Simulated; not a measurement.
# V_F in LiF (Fm-3m), charge 0

Wanted: the geometry of V_F at charge 0 in LiF (Fm-3m), and the states that it brings. We take a cell of 54 host atoms with 1 F taken out.

Program: an electronic-structure code. Level of theory: plane-wave PAW DFT, PBEsol; relaxation and single points of a defect supercell. Results are calculated unless marked as measured.

## (1) The starting structure

The cell holds 53 atoms: 27 Li and 26 F. Cell: a = 8.627 Å, b = 8.627 Å, c = 8.627 Å, α = 60.0°, β = 60.0°, γ = 60.0°. It derives from LiF (space group Fm-3m). Nearest the centre at fractional (0.500, 0.500, 0.500): Li46 at 2.03 Å, Li50 at 2.03 Å, Li34 at 2.03 Å, Li28 at 2.03 Å, Li44 at 2.03 Å, Li32 at 2.03 Å, F29 at 2.88 Å, F12 at 2.88 Å.

As a file:

```xyz
53
Lattice="0.0000 6.1000 6.1000 6.1000 0.0000 6.1000 6.1000 6.1000 0.0000" Properties=species:S:1:pos:R:3 pbc="T T T"
Li    0.0000    0.0000    0.0000
F     2.0333    2.0333    2.0333
Li    2.0333    2.0333    0.0000
F     4.0667    4.0667    2.0333
Li    4.0667    4.0667    0.0000
F     6.1000    6.1000    2.0333
Li    2.0333    0.0000    2.0333
F     4.0667    2.0333    4.0667
Li    4.0667    2.0333    2.0333
F     6.1000    4.0667    4.0667
Li    6.1000    4.0667    2.0333
F     8.1334    6.1000    4.0667
Li    4.0667    0.0000    4.0667
F     6.1000    2.0333    6.1000
Li    6.1000    2.0333    4.0667
F     8.1334    4.0667    6.1000
Li    8.1334    4.0667    4.0667
F    10.1667    6.1000    6.1000
Li    0.0000    2.0333    2.0333
F     2.0333    4.0667    4.0667
Li    2.0333    4.0667    2.0333
F     4.0667    6.1000    4.0667
Li    4.0667    6.1000    2.0333
F     6.1000    8.1334    4.0667
Li    2.0333    2.0333    4.0667
F     4.0667    4.0667    6.1000
Li    4.0667    4.0667    4.0667
Li    6.1000    6.1000    4.0667
F     8.1334    8.1334    6.1000
Li    4.0667    2.0333    6.1000
F     6.1000    4.0667    8.1334
Li    6.1000    4.0667    6.1000
F     8.1334    6.1000    8.1334
Li    8.1334    6.1000    6.1000
F    10.1667    8.1334    8.1334
Li    0.0000    4.0667    4.0667
F     2.0333    6.1000    6.1000
Li    2.0333    6.1000    4.0667
F     4.0667    8.1334    6.1000
Li    4.0667    8.1334    4.0667
F     6.1000   10.1667    6.1000
Li    2.0333    4.0667    6.1000
F     4.0667    6.1000    8.1334
Li    4.0667    6.1000    6.1000
F     6.1000    8.1334    8.1334
Li    6.1000    8.1334    6.1000
F     8.1334   10.1667    8.1334
Li    4.0667    4.0667    8.1334
F     6.1000    6.1000   10.1667
Li    6.1000    6.1000    8.1334
F     8.1334    8.1334   10.1667
Li    8.1334    8.1334    8.1334
F    10.1667   10.1667   10.1667
```

Known beforehand: the electronic dielectric constant, 2.09, and the static one, 9.46, from a response run on this crystal (DFPT, PBEsol) at that run's own cell.

The relaxed host is scaled by +1.5 % along all axes; the dielectric constants are those of the unstrained host.

The cell's shortest repeat is 8.6 Å.

The total moment is held at 1 μB.

## (2) Geometry, PBEsol

Each atom starts 0.05 Å or so off its site in a random direction: a symmetric start keeps its symmetry, and would miss off-centre moves and Jahn–Teller distortions. Forces are taken at one point at (¼, ¼, ¼). The electron count is odd, so at least one spin is unpaired; this run locks the moment at 1 μB.

q0_M1.relax/input.yaml

```yaml
crystal:
  lattice:
    - [0.0, 2.03334326, 2.03334326]
    - [2.03334326, 0.0, 2.03334326]
    - [2.03334326, 2.03334326, 0.0]
  atoms:
    - { symbol: Li, position: [0.0, 0.0, 0.0] }
    - { symbol: F, position: [0.5, 0.5, 0.5] }
  supercell: [3, 3, 3]
  defects: [{ vacancy: 27 }]
basis:
  ecutwfc: 420
  xc_grid: 2
hamiltonian:
  xc: pbesol
  pseudopotentials: { kind: paw, paw: { folder: soft_1 }, xc_functional: pbe }
kpoints:
  mp_grid: { grid: [1, 1, 1], shift: [0.25, 0.25, 0.25] }
magnetization:
  spin_polarized: true
  initial_magnetization: 1
  spin_locking: { lock_magnetization: hard }
scf:
  occupations: { method: fixed }
  max_iter: 80
output:
  forces: true
  charged_corrections: { epsilon: 2.09, static_epsilon: 9.46 }
relax:
  f_tol: 0.02
  max_steps: 80
  random_displacement: { amplitude: 0.05, seed: 5095 }
checkpoint:
  write: "../q0_M1.relax.run"
  compress: false
  write_wavefunctions: true
  write_every: 100000
```

The run is started by

```bash
dft run input.yaml --threads 4 --pin off --max-ram 7536MiB --backend cpu --events-out ev --progress --plain --runs-dir out
```

Numbers of over 12 decimals in the logs are rounded to 6 here.

The program printed:

```text
[... repeated set-up lines and file paths are left out, and long positions are rounded to six places ...]
Engine: dft, x86_64-unknown-linux-gnu
Pseudopotentials: kind: paw
Pseudopotential: Li, paw, valence charge 3, recommended cutoff 420 eV (normal), soft_1/Li.paw
Pseudopotential: F, paw, valence charge 7, recommended cutoff 420 eV (normal), soft_1/F.paw
Functional definition: PBEsol
  exchange = pbesol_x
  correlation = pbesol_c
Crystal: 53 atoms, lattice volume = 453.969 Å³
Basis set: ecut = 420 eV, 8801 PW (Γ), exchange–correlation on 120×120×120 points (8 copies of the dense FFT grid, shifted against one another)
Bands: 185, of which v1, the nominal top of the filled ones, is band 132 counted from 1 (131 counted from 0)
Symmetry: 1 space group operations
k-points: 1
Non-local potential: Li, projectors of the file, l = 0: 3, l = 1: 2, l = 2: 1
Non-local potential: F, projectors of the file, l = 0: 2, l = 1: 2, l = 2: 1
PAW form: soft (Blöchl's): semilocal exchange-correlation on the pseudo side does not see the compensation charge
PAW frozen core: F, regenerated for the run's functional, and the local potential with it (the file was generated under x = pbe(κ = 0.804, μ = 0.219515), c = pbe(β = 0.066725))
PAW one-centre angular grid: Li, 110 points (default); XC on 64 Gauss nodes
PAW one-centre angular grid: F, 110 points (default); XC on 64 Gauss nodes
Initial density: superposition of atomic densities (chi_scale 0.1, normalization cell, long waves kept (reshape's long-wave potential 0.34 eV rms))
Starting moments: Σ|m| = 1 μB on 53 of 53 sites
Initial wavefunctions: pseudopotential atomic-orbital guess
Functional: x = pbesol(κ = 0.804, μ = 0.123457), c = pbesol(β = 0.046)
SCF iter   1: F=—  HF=-26369.960532 eV  |F-HF|=—  |Δ(HF+E_count)|=         —  Δρ=3.40e-2 (↑3.21e-2 ↓3.40e-2)  dr2=1.19e1  dr2_m=9.62e-2  M=1.000 μB ∫|m|=1.027 μB  β_m=0.30  ethr=3.10e-3  ⟨swp⟩=4.0  Hψ=1171  notcnv=0  defer=99
preconditioner: auto → Resta (q_TF=auto, 2.491 Å⁻¹)  ε∞=2.8  [insulator: Δε(μ)=3.831 eV  Ē_g=18.930 eV  n_scr=112 (ndim 8)  ℏωp=25.2 eV  f_vac=0.000  ε∞_Penn≈2.8]
spin=Collinear: Resta preconditioning applied to the charge; magnetization (m = ρ↑ − ρ↓) channel mixes plain (no charge-response kernel on spin).
SCF iter   2: F=—  HF=-26370.290705 eV  |F-HF|=—  |Δ(HF+E_count)|=   3.30e-1  Δρ=2.22e-2 (↑2.01e-2 ↓2.22e-2)  dr2=4.76e0  dr2_m=5.13e-2  M=1.000 μB ∫|m|=1.042 μB  β_m=0.51  ethr=3.10e-3  ⟨swp⟩=2.5  Hψ=472  notcnv=0  defer=100
SCF iter   3: F=—  HF=-26371.780870 eV  |F-HF|=—  |Δ(HF+E_count)|=    1.49e0  Δρ=7.44e-3 (↑6.96e-3 ↓7.44e-3)  dr2=6.53e-1  dr2_m=4.36e-3  M=1.000 μB ∫|m|=1.051 μB  β_m=0.61  ethr=1.81e-3  ⟨swp⟩=3.0  Hψ=390  notcnv=0  defer=101
SCF iter   4: F=—  HF=-26371.875239 eV  |F-HF|=—  |Δ(HF+E_count)|=   9.44e-2  Δρ=1.25e-3 (↑1.09e-3 ↓1.25e-3)  dr2=1.38e-2  dr2_m=3.46e-4  M=1.000 μB ∫|m|=1.021 μB  β_m=0.80  ethr=2.48e-4  ⟨swp⟩=3.0  Hψ=543  notcnv=0  defer=102
SCF iter   5: F=—  HF=-26371.907427 eV  |F-HF|=—  |Δ(HF+E_count)|=   3.22e-2  Δρ=3.57e-4 (↑3.45e-4 ↓3.57e-4)  dr2=1.29e-3  dr2_m=5.42e-6  M=1.000 μB ∫|m|=1.013 μB  β_m=0.74  ethr=5.24e-6  ⟨swp⟩=3.5  Hψ=553  notcnv=0  defer=103
SCF iter   6: F=—  HF=-26371.907498 eV  |F-HF|=—  |Δ(HF+E_count)|=   7.11e-5  Δρ=1.30e-4 (↑1.27e-4 ↓1.30e-4)  dr2=1.79e-4  dr2_m=1.52e-6  M=1.000 μB ∫|m|=1.013 μB  β_m=0.67  ethr=4.90e-7  ⟨swp⟩=2.5  Hψ=582  notcnv=0  defer=103
SCF iter   7: F=—  HF=-26371.907469 eV  |F-HF|=—  |Δ(HF+E_count)|=   2.94e-5  Δρ=2.59e-5 (↑2.59e-5 ↓2.50e-5)  dr2=1.08e-5  dr2_m=3.51e-7  M=1.000 μB ∫|m|=1.013 μB  β_m=0.84  ethr=6.82e-8  ⟨swp⟩=2.5  Hψ=486  notcnv=0  defer=103
SCF iter   8: F=-26371.907473 eV  HF=-26371.907474 eV  |F-HF|=2.60e-7  |Δ(HF+E_count)|=   4.58e-6  Δρ=6.65e-6 (↑6.65e-6 ↓6.13e-6)  dr2=6.83e-7  dr2_m=7.02e-9  M=1.000 μB ∫|m|=1.013 μB  ethr=3.80e-9  ⟨swp⟩=3.0  Hψ=754  notcnv=0
SCF 1 converged in 8 iterations: F = -26371.907473 eV  dr2 = 6.83e-7
  greatest PAW one-centre occupation: 1.000 electrons in one spin orbital (limit 2), on the Li atom at site 4 (counted from 0), in its partial waves of l = 0
relax step   1: F+E_penalty+E_count = -26371.90747338 eV  Δ(F+E_penalty+E_count) = +0.000e0 eV  max|allowed force component| = 4.198e-1 eV/Å  Δτ_max = 0.0000 Å  (8 SCF iters, dr2 threshold 1.00e-5 eV, accepted)
[... the SCF cycles and remarks between the steps are left out from here to the last step ...]
relax step   2: F+E_penalty+E_count = -26372.09013416 eV  Δ(F+E_penalty+E_count) = -1.827e-1 eV  max|allowed force component| = 1.984e-1 eV/Å  Δτ_max = 0.0533 Å  (6 SCF iters, dr2 threshold 1.10e-5 eV, accepted)
relax step   3: F+E_penalty+E_count = -26372.20176720 eV  Δ(F+E_penalty+E_count) = -1.116e-1 eV  max|allowed force component| = 1.478e-2 eV/Å  Δτ_max = 0.0544 Å  (6 SCF iters, dr2 threshold 2.46e-6 eV, accepted)
iter 1 solved again at ethr=3.62e-10 eV; its pass at ethr=3.10e-3 eV (dr2=9.52e-7 eV) is discarded
SCF iter   1: F=—  HF=-26372.201768 eV  |F-HF|=—  |Δ(HF+E_count)|=         —  Δρ=9.25e-6 (↑9.17e-6 ↓9.25e-6)  dr2=9.52e-7  dr2_m=1.83e-9  M=1.000 μB ∫|m|=1.014 μB  β_m=0.30  ethr=3.62e-10  ⟨swp⟩=1.0  Hψ=892  notcnv=0  defer=94
SCF iter   2: F=—  HF=-26372.201767 eV  |F-HF|=—  |Δ(HF+E_count)|=   7.42e-8  Δρ=4.43e-6 (↑4.37e-6 ↓4.43e-6)  dr2=2.86e-7  dr2_m=1.04e-9  M=1.000 μB ∫|m|=1.014 μB  β_m=0.43  ethr=3.62e-10  ⟨swp⟩=2.0  Hψ=380  notcnv=0  defer=94
SCF iter   3: F=-26372.201768 eV  HF=-26372.201768 eV  |F-HF|=2.87e-8  |Δ(HF+E_count)|=   8.02e-8  Δρ=1.91e-6 (↑1.89e-6 ↓1.91e-6)  dr2=7.65e-8  dr2_m=2.51e-10  M=1.000 μB ∫|m|=1.014 μB  ethr=3.80e-11  ⟨swp⟩=3.0  Hψ=798  notcnv=0
SCF 4 converged in 3 iterations: F = -26372.201768 eV  dr2 = 7.65e-8
relax step   4: F+E_penalty+E_count = -26372.20176759 eV  Δ(F+E_penalty+E_count) = -3.953e-7 eV  max|allowed force component| = 1.478e-2 eV/Å  Δτ_max = 0.0000 Å  (3 SCF iters, accepted)
NSCF: frozen V_eff on 1 k-points
the band table was solved once a step of the walk had ended and its energy, with any forces and stress, was formed, with the checks that follow a solve (1793 applications of the Hamiltonian). They found nothing against the state; [...]
SCF converged after 3 iterations
Magnetization: 1.0000 μB (132.0000 up, 131.0000 down)
Absolute magnetization: 1.0137 μB (∫|ρ↑−ρ↓|, with the PAW one-centre terms)
Spin contamination: 0.0009 ħ² per cell (⟨S²⟩ above its minimum at these occupations)
Per-site moments (μB) at R_I (Å): [(1.554689851519744e-5, 0.835945), (3.31034528944014e-5, 0.836848), (0.000652514, 0.832027), [... 50 left out ...]
Free energy (F): -26372.201768 eV
Harris-Foulkes:  -26372.201768 eV  (|F-HF|=2.87e-8)
Internal energy: -26372.201768 eV  (E = F + TS)
E sigma→0 (E₀):  -26372.201768 eV
Fermi energy:    6.317601 (↑ 6.317601, ↓ 0.428299) eV
--- Per-component energies (eV) ---
  E_band       = -3227.627441
  E_kinetic    = 5610.877398
  E_local      = -17865.826541  (includes V_loc(G=0)·N_el)
  E_nonlocal   = 1749.141752
  E_hartree    = 6252.379615
  E_xc         = -2237.029576
  E_vxc        = -2889.670796  (∫ρ·V_xc dr)
  E_paw        = -5763.579168  (= ΣΔE_a)
  E_vpaw       = -2336.934064  (= ΣTr[D̂ρ^β])
  E_aug_tail   = 0.027423  (compensation charges beyond the density's cutoff)
  E_ewald      = -14119.296181
  E_core_change = 1.103509  (= ΣΔE_core)
  E_smearing   = -0.000000  (= −TS)
  E_closure    = 0.000000  (closes the sum)
  Σ components = -26372.201768   (vs F -26372.201768, Δ=0.00e0)
--- Forces (eV/Å), atoms counted from 1 ---
  atom   1  Li     0.00315126    -0.00266381     0.00579929
  atom   2  F      0.00392234    -0.00516921    -0.00197577
  [... 9 atoms left out ...]
  atom  12  F      0.00043248    -0.00634736    -0.00105726
  [... 3 atoms left out ...]
  atom  16  F     -0.00296319    -0.00432351    -0.00312876
  [... 11 atoms left out ...]
  atom  28  Li    -0.00151668     0.00068133    -0.00489025
  atom  29  F     -0.00346210     0.00040780    -0.00128245
  [... 1 atom left out ...]
  atom  31  F      0.00586518     0.00044816     0.00467116
  atom  32  Li    -0.00354850    -0.00374317     0.00483438
  [... 1 atom left out ...]
  atom  34  Li     0.00910964     0.00056649     0.00510507
  [... 9 atoms left out ...]
  atom  44  Li    -0.00647888    -0.00655340     0.00005891
  [... 1 atom left out ...]
  atom  46  Li    -0.00043282     0.01395435    -0.00038146
  [... 3 atoms left out ...]
  atom  50  Li     0.00008462    -0.00634369     0.00382279
  [... 3 atoms left out ...]
  max |Σ_I F_I| component: 1.27e-5 eV/Å
--- Band table (eV) ---
  k-point 0 ↑: bands = ["-39.8116", "-39.7892", "-39.7786", "-39.7735", [... 177 left out ...] "17.5774", "17.5797", "17.8049", "17.9193"]
  k-point 0 ↓: bands = ["-39.8100", "-39.7866", "-39.7763", "-39.7715", [... 177 left out ...] "17.6876", "17.6904", "17.9717", "18.0506"]
--- Relaxed structure (4 steps of the walk, 4 accepted, 0 SCFs on fresh bases) ---
  F+E_penalty+E_count = -26372.20176759 eV   max|allowed force component| = 1.478e-2 eV/Å
  atoms:
    - { symbol: Li, position: [0.000983, -0.000407, -0.000528] }
    - { symbol: F, position: [0.167758, 0.166153, 0.165740] }
    [... 9 atoms left out ...]
    - { symbol: F, position: [0.166483, 0.499676, 0.834278] }
    [... 3 atoms left out ...]
    - { symbol: F, position: [0.166474, 0.834772, 0.499377] }
    [... 11 atoms left out ...]
    - { symbol: Li, position: [0.329272, 0.328598, 0.670556] }
    - { symbol: F, position: [0.501232, 0.500220, 0.833966] }
    [... 1 atom left out ...]
    - { symbol: F, position: [0.501208, 0.834501, 0.164266] }
    - { symbol: Li, position: [0.329465, 0.671249, 0.327696] }
    [... 1 atom left out ...]
    - { symbol: Li, position: [0.329828, 0.671243, 0.670965] }
    [... 9 atoms left out ...]
    - { symbol: Li, position: [0.672570, 0.328282, 0.327830] }
    [... 1 atom left out ...]
    - { symbol: Li, position: [0.672582, 0.328778, 0.670549] }
    [... 3 atoms left out ...]
    - { symbol: Li, position: [0.673007, 0.671182, 0.328091] }
    [... 3 atoms left out ...]
```

Wall time 10 s (4 threads of AMD EPYC 9R45 (Zen 5), shared host); peak memory 1.3 GiB; 37 s of CPU time.

Relaxation path:

```tsv
step	energy less that of the first step (eV)	largest force component (eV/Å)
1	0.0000	0.4198
2	-0.1827	0.1984
3	-0.2943	0.0148
4	-0.2943	0.0148
```

The atoms that moved most (Å, from the sites as typed, ahead of the random displacement, the mean shift of all atoms taken out):

```tsv
atom	dx	dy	dz	length
Li32	-0.001	-0.060	-0.002	0.060
Li50	0.001	0.004	0.060	0.060
Li28	0.000	-0.004	-0.060	0.060
Li34	0.059	0.002	0.000	0.059
Li44	-0.059	0.000	-0.001	0.059
Li46	0.001	0.057	0.002	0.057
F39	-0.010	0.010	0.001	0.014
F29	0.010	0.009	0.003	0.014
```

The largest force component ends at 0.0148 eV/Å, within the tolerance of 0.02 eV/Å. The energy fell by 0.29 eV, counted from the randomly displaced start.

Neighbours of the ideal centre at the end:

```tsv
atom	distance (Å)
Li28	2.087
Li34	2.087
Li32	2.091
Li46	2.093
Li44	2.098
Li50	2.100
F12	2.880
F10	2.882
F16	2.883
F24	2.886
F29	2.887
F22	2.888
F33	2.889
F26	2.890
F31	2.891
F39	2.895
```

(Part 1 of 2 ends here.)

[Logs are printed without paths, hosts, clocks, repeated set-up lines and the standing remarks that a program may print on its own settings, such as how far it seeks lower states.]

[Hosts, paths, dates, database ids (printed as entryN), source tags and the programs' standing remarks are cut or masked in the printed files.]

[A defect's name tells the site on which it was built; relaxed atoms can leave that site.]

[For some hosts the program warned that the k-mesh of the response run may be too coarse for force constants and the static dielectric constant; such warnings are not shown here.]
